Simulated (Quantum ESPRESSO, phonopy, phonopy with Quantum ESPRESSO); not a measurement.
```xyz
2
Lattice="0.000 2.896 2.896 2.896 0.000 2.896 2.896 2.896 0.000" Properties=species:S:1:pos:R:3 pbc="T T T" subject="CaSe (Fm-3m): a volume series of phonon spectra" method="DFT LDA, scalar-relativistic, plane waves, GBRV ultrasoft pseudopotentials" program="Quantum ESPRESSO 7.5, phonopy with Quantum ESPRESSO 4.10.0 / 7.5 and phonopy 4.10.0" settings_of_one_run="cutoff 30 Ry, 6×6×6 k-mesh, fixed occupations, 2×2×2 supercell, supercell k mesh 3×3×3, displacement 0.02 Å" notes="The database entry behind the starting cell differs from later determinations by our own check (0.1 to 0.3 % short, probably kX units)." volume_expansion_coefficient_at_300_k="43.84 1e-6/K" isothermal_bulk_modulus_at_300_k="54.02 GPa" c_p_at_300_k="24.22 J/mol-atom/K" grueneisen_parameter_at_300_k="1.481" mean_mode_grueneisen_parameter_at_300_k="1.46"
Ca    0.000    0.000    0.000
Se    2.896    2.896    2.896
```

Wall times in the study that this comes from, which may hold more runs than are used here (LDA, CaSe, cutoff 30 Ry), on shared hosts:

| program | run | atoms | k-mesh | supercell | hardware | runs | wall time |
| --- | --- | --- | --- | --- | --- | --- | --- |
| Quantum ESPRESSO's pw.x | SCF | 2 | 6×6×6 | – | 8 MPI ranks of Arm Neoverse N1 | 1 | 2.4 s |
| Quantum ESPRESSO's pw.x | cell relaxation | 2 | 8×8×8 | – | 8 MPI ranks of Arm Neoverse N1 | 1 | 15 s |
| Quantum ESPRESSO's pw.x | SCF | 2 | 8×8×8 | – | 8 MPI ranks of Arm Neoverse N1 | 6 | 3.6 to 3.7 s each |
| Quantum ESPRESSO's ph.x | phonons by linear response | 2 | 8×8×8 | – | 8 MPI ranks of Arm Neoverse N1 | 6 | 53 to 55 s each |
| Quantum ESPRESSO's pw.x | SCF | 16 in the unit cell | 3×3×3 | 2×2×2 | 4 MPI ranks of Arm Neoverse N1 | 7 | 100 s to 1.8 min each |

Each time is that of one step. Some steps read the files of earlier runs, which need not all be listed here.

[Logs are printed without paths, hosts, clocks, repeated set-up lines and the standing remarks that a program may print on its own settings, such as how far it seeks lower states.]

[Hosts, paths, dates, database ids (printed as entryN), source tags and the programs' standing remarks are cut or masked in the printed files.]

[A step with changed settings may run another functional than the one named; its input shows which.]
